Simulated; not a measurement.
**Polarisability and absorbance of two-dimensional HfO2 (model structure)**

Aim: how much light one layer of HfO2 (model structure) absorbs, and at which energies. The cell was made here by substitution or stacking, whether or not such a phase is known.

Program: an electronic-structure code. Level of theory: DFT, PBE, plane-wave PAW, default files, scalar-relativistic, independent-particle optical response without local fields. Results are calculated unless marked as measured.

Report form: the programs' logs are mostly left out.

## (1) The starting structure

The cell holds 3 atoms: 1 Hf and 2 O. Its edges and angles: a = 3.133 Å, b = 3.133 Å, c = 27.849 Å, α = 90.0°, β = 90.0°, γ = 60.0°. All Ti replaced by Hf in a single layer of TiO2. Vacuum lies along c. The height across the vacuum is the one that the program set for its solve, not the one typed.

## (2) Relaxation

Spectra hang on bond lengths, so the cell is first brought to its minimum.

This step: DFT, PBE, plane-wave PAW, default files, scalar-relativistic, relaxation.

File input.yaml:

```yaml
crystal:
  lattice:
    - [3.13311426, 0.0, 0.0]
    - [1.56655713, 2.71335655, 0.0]
    - [0.0, 0.0, 17.93527014]
  atoms:
    - { symbol: Hf, position: [0.33333333, 0.33333333, 0.5] }
    - { symbol: O, position: [0.0, 0.0, 0.55644585] }
    - { symbol: O, position: [0.66666667, 0.66666667, 0.44355415] }
  periodic: [true, true, false]
kpoints:
  mp_grid: { grid: [10, 10, 1] }
scf:
  occupations: { method: fermi_dirac, width: 0.05 }
hamiltonian:
  xc: pbe
  pseudopotentials: { kind: paw }
output:
  forces: true
  stress: true
relax:
  f_tol: 0.02
  max_steps: 50
  cell: {}
```

Launch:

```sh
> dft run input.yaml --threads 4 --pin off --max-ram 8192MiB --backend cpu --events-out ev --progress --plain --runs-dir out
```

The job ended after 7.7 s (4 threads of Intel Xeon Platinum 8375C at 2.90GHz (Ice Lake), shared host; peak memory 0.64 GiB).

With the open boundary the program solves in a cell lengthened to 27.8 Å along the normal; volumes below are of that cell.

The steps of the relaxation:

```tsv
step	energy less that of the first step (eV)	largest force component (eV/Å)	volume (Å³)
1	0.0000	0.2658	236.76
2	-0.1216	0.3896	259.14
3	-0.1459	0.0118	254.38
4	-0.1461	0.0017	254.07
5*	-0.1656	0.0018	254.07
6	-0.1654	0.0014	254.98
7*	-0.1661	0.0010	254.98
```

Relaxation steps marked * repeat the geometry before them on a plane-wave basis chosen anew for their cell, so energy and pressure can jump there.

The run keeps the 12 symmetry operations that it works with, so distortions that break them were not tested.

```tsv
cell as run	before	after	change
a (Å)	3.133	3.251	+3.8 %
b (Å)	3.133	3.251	+3.8 %
```

The atoms that moved most (Å, along periodic axes as changes of fractional coordinates times the final cell, across vacuum about the mean position):

```tsv
atom	dx	dy	dz	length
O2	0.000	0.000	-0.042	0.042
O3	0.000	0.000	0.042	0.042
```

Final coordinates:

```xyz
3
Lattice="3.2515 0.0000 0.0000 1.6257 2.8159 0.0000 0.0000 0.0000 27.8495" Properties=species:S:1:pos:R:3
Hf    1.6257    0.9386    8.9676
O     0.0000    0.0000    9.9377
O     3.2515    1.8773    7.9975
```

The relaxation ends with a largest force component of 0.0010 eV/Å.

## (3) Ground state and bands

The self-consistent density comes first; it also tells whether there is a gap, which decides the occupations and the need for a Drude term.

This step: DFT, PBE, plane-wave PAW, default files, scalar-relativistic, ground state.

The cell differs from the one that the last finished run ended in (c 27.849 → 16.940 Å).

File input.yaml:

```yaml
crystal:
  lattice:
    - [3.2514946141, 0.0, 0.0]
    - [1.6257473071, 2.8158769361, 0.0]
    - [0.0, 0.0, 16.94]
  atoms:
    - { symbol: Hf, position: [0.3333333333, 0.3333333333, 0.5] }
    - { symbol: O, position: [0.0, 0.0, 0.5572660221] }
    - { symbol: O, position: [0.6666666667, 0.6666666667, 0.4427339779] }
kpoints:
  mp_grid: { grid: [9, 9, 1] }
  band_path:
    path:
      - [0.0, 0.0, 0.0]
      - [0.0, -0.5, 0.0]
      - [0.33333333, -0.33333333, 0.0]
      - [0.0, 0.0, 0.0]
    npoints: 20
scf:
  occupations: { method: fermi_dirac, width: 0.05 }
  n_extra_bands: 7
hamiltonian:
  xc: pbe
  pseudopotentials: { kind: paw }
output:
  forces: true
  stress: true
  populations: true
  write_bands: true
```

Run time: 1.7 s. Hardware: 4 threads; peak memory 0.53 GiB.

Read-outs, printed or worked out from the files:

| Quantity | Value |
| --- | --- |
| free energy | -16860.9955 eV |
| Fermi energy | -0.5843 eV |
| gap by band count | 4.871 eV |
| electrons | 38 |
| symmetry operations | 12 |
| gap on the k-mesh | 4.871 eV |
| gap on the path | 4.833 eV |
| least direct gap on the path | 5.046 eV |

There is a gap, 4.83 eV on the path, so no carriers' term is needed.

The electronic bands at the labelled points (eV, zero at the Fermi level; v1 is the highest filled band, c1 the lowest empty one):

```tsv
point	v4	v3	v2	v1	c1	c2	c3	c4
Γ	-5.64	-3.02	-2.65	-2.65	2.69	2.69	3.04	4.89
halfway	-5.18	-4.04	-3.24	-2.51	2.57	3.79	3.88	5.32
M	-4.24	-3.73	-3.40	-2.83	2.40	3.58	4.67	7.23
halfway	-4.21	-3.90	-3.53	-2.89	2.63	3.61	4.34	7.41
K	-5.28	-3.52	-3.52	-3.09	2.61	3.95	3.95	7.53
halfway	-5.18	-3.92	-3.66	-2.43	3.08	3.21	4.18	5.70
Γ	-5.64	-3.02	-2.65	-2.65	2.69	2.69	3.04	4.89
```

## (4) Spectrum

With the density converged, the vertical transitions are summed over the zone.

This step: DFT, PBE, plane-wave PAW, default files, scalar-relativistic, independent-particle optical response without local fields.

input.yaml, the sections that differ from step 3:

```yaml
kpoints:
  mp_grid: { grid: [9, 9, 1] }
scf:
  occupations: { method: fixed }
output:
  optics:
    e_range: [0, 15]
    de: 0.05
    sigma: 0.1
    nscf_kmesh: { grid: [18, 18, 1] }
    bands: { spectra_wanted_up_to: 15 }
# crystal, hamiltonian: as in step 3
```

Run time: 12 s. Hardware: 4 threads; peak memory 1 GiB; 46 s of CPU time.

Read-outs, printed or worked out from the files:

| Quantity | Value |
| --- | --- |
| static polarisability along x | 1.452 Å |
| onset (0.5 % absorbance, or the direct gap if higher) | 5.050 eV |
| strongest absorbance peak | 9.514 eV |
| peak absorbance | 16.64 % |
| least direct gap on the mesh | 5.050 eV |
| bands summed | 45 |
| spectra valid up to | 18.95 eV |
| program's estimate of the k-sum error in Im epsilon | 0.08 % |
| electrons in the f-sum | 15.91 |

The absorbance of the free sheet, E ∥ x or y has structure finer than the step of the table below, so its rows give means over 0.25 eV, whole bins alone (the curve runs from 0 to 15 eV). Peaks (eV: height): 5.900: 15.7, 8.050: 13.9, 8.950: 11.9, 9.500: 16.6, 10.500: 15.2, 10.900: 14.8, 12.800: 8.78.

Absorbance of the free sheet, E ∥ x or y against photon energy; means over each step:

photon energy (eV), absorbance of the free sheet, E ∥ x or y (%) and a bar:
```
     4.75        0.0 
     5.00        0.4 #
     5.25        3.3 #######
     5.50        8.3 #################
     5.75       13.3 ############################
     6.00       13.3 ############################
     6.25       12.2 #########################
     6.50        9.0 ###################
     6.75        4.0 ########
     7.00        4.2 #########
     7.25        6.0 ############
     7.50        4.3 #########
     7.75        8.2 #################
     8.00       12.8 ###########################
     8.25        9.0 ###################
     8.50        7.8 ################
     8.75       10.4 ######################
     9.00       11.5 ########################
     9.25        9.5 ####################
     9.50       14.4 ##############################
     9.75        9.8 #####################
    10.00        9.1 ###################
    10.25       10.4 ######################
    10.50       14.0 #############################
    10.75       12.8 ###########################
    11.00       13.8 #############################
    11.25       11.9 #########################
    11.50        8.9 ###################
    11.75        8.5 ##################
    12.00        7.8 ################
    12.25        6.3 #############
    12.50        5.4 ###########
    12.75        7.9 ################
    13.00        4.9 ##########
    13.25        3.8 ########
    13.50        3.4 #######
    13.75        3.2 #######
    14.00        3.6 #######
    14.25        3.2 #######
    14.50        3.4 #######
    14.75        3.8 ########
```

The Im polarisability per area, E ∥ x or y has structure finer than the step of the table below, so its rows give means over 0.5 eV, whole bins alone (the curve runs from 0 to 15 eV). Peaks (eV: height): 5.90: 5.01, 7.30: 1.42, 8.05: 3.16, 8.95: 2.39, 9.50: 3.31, 10.50: 2.69, 10.90: 2.52.

Im polarisability per area, E ∥ x or y against photon energy; means over each step:

```tsv
photon energy (eV)	Im polarisability per area, E ∥ x or y (Å)
4.5	0
5.0	0.222
5.5	2.63
6.0	4.09
6.5	2.36
7.0	1.03
7.5	1.14
8.0	2.60
8.5	1.67
9.0	2.16
9.5	2.32
10.0	1.61
10.5	2.20
11.0	2.23
11.5	1.43
12.0	1.12
12.5	0.806
13.0	0.717
13.5	0.416
14.0	0.396
14.5	0.377
```

Table of Re polarisability per area, E ∥ x or y by photon energy:

```tsv
photon energy (eV)	Re polarisability per area, E ∥ x or y (Å)
0.0	1.45
0.5	1.46
1.0	1.48
1.5	1.51
2.0	1.55
2.5	1.62
3.0	1.72
3.5	1.86
4.0	2.07
4.5	2.44
5.0	3.44
5.5	4.26
6.0	0.572
6.5	-1.09
7.0	0.987
7.5	0.918
8.0	1.13
8.5	0.836
9.0	0.349
9.5	0.383
10.0	0.0675
10.5	0.0336
11.0	-0.873
11.5	-1.27
12.0	-1.10
12.5	-0.694
13.0	-1.04
13.5	-0.652
14.0	-0.454
14.5	-0.330
15.0	-0.244
```

## (5) Static response with local fields

A static field by perturbation theory: the induced potential is included, and the Born charges come with it.

This step: DFT, PBE, plane-wave PAW, default files, scalar-relativistic, static field response by perturbation theory with local fields.

input.yaml, the sections that differ from step 4:

```yaml
crystal:
  lattice:
    - [3.2514946141, 0.0, 0.0]
    - [1.6257473071, 2.8158769361, 0.0]
    - [0.0, 0.0, 16.94]
  atoms:
    - { symbol: Hf, position: [0.3333333333, 0.3333333333, 0.5] }
    - { symbol: O, position: [0.0, 0.0, 0.5572660221] }
    - { symbol: O, position: [0.6666666667, 0.6666666667, 0.4427339779] }
  periodic: [true, true, false]
dielectric: {}
# kpoints, scf, hamiltonian: as in step 4
# output: removed
```

Elapsed: 14 s, on 4 threads; peak memory 1 GiB.

Read-outs, printed or worked out from the files:

| Item | Value |
| --- | --- |
| static polarisability along x | 1.402 Å |

Polarisability per area with local fields (Å):

```
1.40 0.00 0.00
0.00 1.40 0.00
0.00 0.00 0.23
```

Diagonal elements. Born, by row:

```tsv
atom	Z*xx (e)	Z*yy (e)	Z*zz (e)
Hf1	6.12	6.12	0.916
O2	-3.06	-3.06	-0.458
O3	-3.06	-3.06	-0.458
```

The principal values of the polarisability per area with local fields are 0.23, 1.40 and 1.40 Å.

## (6) What came out

| Item | Value |
| --- | --- |
| gap on the path | 4.83 eV |
| least direct gap on the path | 5.05 eV |
| static polarisability along x | 1.45 Å |
| onset (0.5 % absorbance, or the direct gap if higher) | 5.05 eV |
| strongest absorbance peak | 9.51 eV |
| peak absorbance | 16.6 % |
| static polarisability along x (static response with local fields) | 1.40 Å |

What this shows: At this level (PBE, independent particles) the HfO2 sheet has a static in-plane polarisability of 1.45 Å (1.40 Å with local fields) and absorbs 0.0 % of green light at normal incidence. The gap is indirect (4.83 eV), so absorption without phonons can begin only at the direct gap of 5.05 eV. In the base run the highest peak of the absorbance is 16.6 % of normally incident light, at 9.51 eV (E ∥ x, up to 15 eV). With local fields and the functional's kernel the static response is 1.40 against 1.45 for independent particles (-3 %). In the base spectrum excitons and phonon-assisted transitions are missing, and so are local fields; PBE gaps are as a rule too small, which pulls the onset down and the polarisability up. In the base run ε includes the program's bounded estimate of what the bands above those summed add. Spin-orbit coupling is left out although heavy atoms are present. In the base run the cell is 16.9 Å high, and the in-plane polarisability is (ε − 1) times that height over 4π; a run in another cell uses its own height.

[Logs are printed without paths, hosts, clocks, repeated set-up lines and the standing remarks that a program may print on its own settings, such as how far it seeks lower states.]

[Hosts, paths, dates, database ids (printed as entryN), source tags and the programs' standing remarks are cut or masked in the printed files.]
